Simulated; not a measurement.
# Magnetocrystalline anisotropy of NaFeO2

Spin–orbit coupling ties the moments of NaFeO2 to the lattice. Along which direction, and how strongly?

Method: PBEsol with U = 4.5 eV on Fe d; plane-wave spin-polarised DFT, collinear, default PAW files, self-consistent single point.

Report form: the programs' logs are mostly left out.

The database entry behind the starting cell differs from later determinations by our own check (an axis about 1.0 % short against later determinations), so it need not match the best structure at ambient conditions.

In doubt: with these light elements the anisotropy can lie near the numerical noise (steps 3, 4), which bears on the anisotropy.

### Step 1. The structure

Symmetry: R-3m, No. 166, trigonal system. Conventional cell: a = 3.019 Å, b = 3.019 Å, c = 15.934 Å, α = 90.00°, β = 90.00°, γ = 120.00°. Nearest to Na lie 6 O at 2.49 Å. Nearest to Fe lie 6 O at 1.95 Å. O has 3 Fe at 1.95 Å and 3 Na at 2.49 Å nearest. Farther neighbours and most contacts between anions are not listed.

### Step 2. The magnetic state

The anisotropy is taken about the antiferromagnetic state from the start «antiferro q=(0,0,1/2) +−», the lowest with moments of 4 typed orders that finished; other orders were not tried. Wavevectors q are in fractions of the reciprocal vectors of the smallest cell of the crystal, not of the conventional one.

Contents of input.yaml:

```yaml
crystal:
  lattice:
    - [1.5093688722, 0.8714345246, 5.311356463]
    - [-1.5093688722, 0.8714345246, 5.311356463]
    - [0.0, -3.4857380986, 10.622712926]
  atoms:
    - { symbol: Na, position: [0.0, 0.0, 0.0] }
    - { symbol: Na, position: [0.0, 0.0, 0.5] }
    - { symbol: Fe, position: [0.5, 0.5, 0.25], spin: 4.0 }
    - { symbol: Fe, position: [0.5, 0.5, 0.75], spin: -4.0 }
    - { symbol: O, position: [0.778, 0.778, 0.389] }
    - { symbol: O, position: [0.778, 0.778, 0.889] }
    - { symbol: O, position: [0.222, 0.222, 0.111] }
    - { symbol: O, position: [0.222, 0.222, 0.611] }
magnetization:
  spin_polarized: true
kpoints:
  mp_grid: { grid: [10, 10, 5] }
hamiltonian:
  xc: pbesol
  hubbard: { sites: [{ species: Fe, l: d, u_eff: 4.5 }] }
scf:
  occupations: { method: fermi_dirac, width: 0.05 }
  lower_state_search: "off"
checkpoint:
  write: ground.run
  compress: false
  write_wavefunctions: false
  write_every: 100000
```

Launch:

```console
$ dft run input.yaml --threads 4 --pin off --max-ram 8192MiB --backend cpu --events-out ev --progress --plain --runs-dir out
```

The job ended after 8.4 s (4 threads of Arm Neoverse V2, shared host; peak memory 1.1 GiB; 31 s of CPU time).

Site moment by atom:

```csv
atom,site moment (μB)
Na1,0.00
Na2,0.00
Fe3,3.83
Fe4,-3.83
O5,0.08
O6,-0.08
O7,0.08
O8,-0.08
```

### Step 3. Anisotropy on a 8×8×4 mesh

Without spin–orbit coupling the computed energy does not depend on the moments' direction. This run adds it in second variation and turns the moments along several directions.

input.yaml, the sections that differ from step 2:

```yaml
crystal:
  lattice:
    - [1.5093688722, 0.8714345246, 5.311356463]
    - [-1.5093688722, 0.8714345246, 5.311356463]
    - [0.0, -3.4857380986, 10.622712926]
  atoms:
    - { symbol: Na, position: [0.0, 0.0, 0.0] }
    - { symbol: Na, position: [0.0, 0.0, 0.5] }
    - { symbol: Fe, position: [0.5, 0.5, 0.25], spin: 3.8 }
    - { symbol: Fe, position: [0.5, 0.5, 0.75], spin: -3.8 }
    - { symbol: O, position: [0.778, 0.778, 0.389] }
    - { symbol: O, position: [0.778, 0.778, 0.889] }
    - { symbol: O, position: [0.222, 0.222, 0.111] }
    - { symbol: O, position: [0.222, 0.222, 0.611] }
output:
  eigenstates:
    nscf_kmesh: { grid: [8, 8, 4] }
    top_band: c74
    magnetocrystalline_anisotropy: {}
checkpoint:
  read: ground.run
# magnetization, kpoints, hamiltonian, scf: as in step 2
```

Wall time 59 s (4 threads); peak memory 1.3 GiB; 3.8 min of CPU time.

Numbers from this step:

| Property | Result |
| --- | --- |
| free energy | -14088.9732 eV |
| gap by band count | 1.579 eV |
| symmetry operations | 4 |
| final state | antiferromagnetic |
| electrons in the Hubbard shells | 5.849, 5.849 electrons |
| kernel scale | 1.023 |
| Goldstone residual | 0.008509 |

Force theorem, second variation; meV a cell from the first direction. Anisotropy, by row:

| x | y | z | energy (meV) | energy tetrahedra (meV) | beyond first order (meV) | on atom Na1 (meV) | on atom Na2 (meV) | on atom Fe3 (meV) | on atom Fe4 (meV) | on atom O5 (meV) |
| --- | --- | --- | --- | --- | --- | --- | --- | --- | --- | --- |
| 0 | 0.1619 | 0.9868 | 0 | 0 | 0.01491 | 0 | 0 | 0 | 0 | 0 |
| 0 | -0.9868 | 0.1619 | -0.7752 | -0.7752 | 0.01865 | 1.33e-5 | 1.33e-5 | -0.3882 | -0.3882 | 0.009687 |
| 1 | 0 | 0 | -0.5549 | -0.5549 | 0.01372 | 4.16e-4 | 4.16e-4 | -0.2622 | -0.2622 | 8.98e-4 |
| 0 | -0.5833 | 0.8123 | -0.1983 | -0.1983 | 0.01673 | -1.24e-4 | -1.24e-4 | -0.1088 | -0.1088 | 0.009201 |
| 0 | 0.8123 | 0.5833 | -0.5619 | -0.5619 | 0.01708 | 1.39e-4 | 1.39e-4 | -0.2758 | -0.2758 | 4.03e-4 |
| 0.8 | -0.4154 | 0.433 | -0.4842 | -0.4842 | 0.01595 | 2.21e-4 | 2.21e-4 | -0.2316 | -0.2316 | 0.004457 |

Energies count from the first direction. A cell here is the cell of the run, with 8 atoms. «Beyond first order» is the run's estimate of what its approximation leaves out. The last columns give the parts found on single atoms (the first five of 8), which need not add up to the whole.

The directions spread over 0.775 meV a cell, the easiest of those tried, (0.00, -0.99, 0.16), lying 81° from the conventional c axis. The largest of the run's measures of uncertainty (scatter between sub-meshes where computed, gap between the sums, terms beyond first order) is 0.0187 meV.

### Step 4. Anisotropy on a 18×18×9 mesh

Differences of this size are sensitive to the sampling, so the pass is repeated on another mesh.

input.yaml, as its differences from that of step 3:

```diff
@@ -26,3 +26,3 @@
   eigenstates:
-    nscf_kmesh: { grid: [8, 8, 4] }
+    nscf_kmesh: { grid: [18, 18, 9] }
     top_band: c74
```

The job ended after 4.4 min (4 threads; peak memory 4.3 GiB; 17 min of CPU time).

This step gave:

- free energy: -14088.9732 eV
- gap by band count: 1.579 eV
- symmetry operations: 4
- final state: antiferromagnetic
- electrons in the Hubbard shells: 5.849, 5.849 electrons
- kernel scale: 1.023
- Goldstone residual: 0.008505

Force theorem, second variation; meV a cell from the first direction. Anisotropy, by row:

| x | y | z | energy (meV) | energy tetrahedra (meV) | beyond first order (meV) | spread (meV) | spread tetrahedra (meV) | on atom Na1 (meV) | on atom Na2 (meV) | on atom Fe3 (meV) | on atom Fe4 (meV) | on atom O5 (meV) |
| --- | --- | --- | --- | --- | --- | --- | --- | --- | --- | --- | --- | --- |
| 0 | 0.1619 | 0.9868 | 0 | 0 | 0.01489 | 0 | 0 | 0 | 0 | 0 | 0 | 0 |
| 0 | -0.9868 | 0.1619 | -0.7765 | -0.7765 | 0.01864 | 0.00654 | 0.006541 | 1.30e-5 | 1.30e-5 | -0.3889 | -0.3889 | 0.009718 |
| 1 | 0 | 0 | -0.5534 | -0.5534 | 0.01368 | 0.005504 | 0.005504 | 4.16e-4 | 4.16e-4 | -0.2615 | -0.2615 | 8.95e-4 |
| 0 | -0.5833 | 0.8123 | -0.2008 | -0.2008 | 0.01673 | 0.01224 | 0.01224 | -1.25e-4 | -1.25e-4 | -0.1101 | -0.1101 | 0.009227 |
| 0 | 0.8123 | 0.5833 | -0.5608 | -0.5608 | 0.01704 | 0.005556 | 0.005556 | 1.40e-4 | 1.40e-4 | -0.2752 | -0.2752 | 4.08e-4 |
| 0.8 | -0.4154 | 0.433 | -0.4841 | -0.4841 | 0.01592 | 0.00119 | 0.00119 | 2.21e-4 | 2.21e-4 | -0.2316 | -0.2316 | 0.004466 |

The directions spread over 0.776 meV a cell, the easiest of those tried, (0.00, -0.99, 0.16), lying 81° from the conventional c axis. The largest of the run's measures of uncertainty (scatter between sub-meshes where computed, gap between the sums, terms beyond first order) is 0.0186 meV.

### Step 5. Convergence

```csv
mesh,range of energies (meV a cell),"easiest, from c (°)",time
8×8×4,0.775,81,59 s
18×18×9,0.776,81,4.4 min
```

### Step 6. Outcome

| Quantity | Value |
| --- | --- |
| easiest direction tried | (0.00, -0.99, 0.16) |
| angle of the lowest from c | 81° |
| spread of the directions' energies | 0.776 meV a cell |

**Reading.** On the finest mesh the easiest of the directions tried lies 81° from the c axis, and turning to the hardest one tried costs 0.776 meV a cell of 8 atoms; the run's largest measure of uncertainty is 0.0186 meV. Between the last two meshes the direction of the smeared sum stays and the size goes from 0.775 to 0.776 meV. The run's own quadratic fit puts the easiest axis at (0.00, -1.00, -0.05), 87° from c, and the hardest at (0.00, -0.05, 1.00), 0.856 meV higher.

**Limits.** The anisotropy comes from the force theorem. The anisotropy from dipole–dipole forces, which matters for large moments, is not included. The cell is a database entry; whether it is the phase that this substance takes at low temperature was not checked, so the results belong to this structure alone. The program's own search for lower states was off in the run that this rests on.

[Logs and program files are shortened in this print: banners, set-up blocks, solver, clock and traceback lines can be left out without a mark of their own.]

[Logs are printed without paths, hosts, clocks, repeated set-up lines and the standing remarks that a program may print on its own settings, such as how far it seeks lower states.]

[Hosts, paths, dates, database ids (printed as entryN), source tags and the programs' standing remarks are cut or masked in the printed files.]

[Where a cell is said to come from a database of computed structures, the database is the Materials Project.]
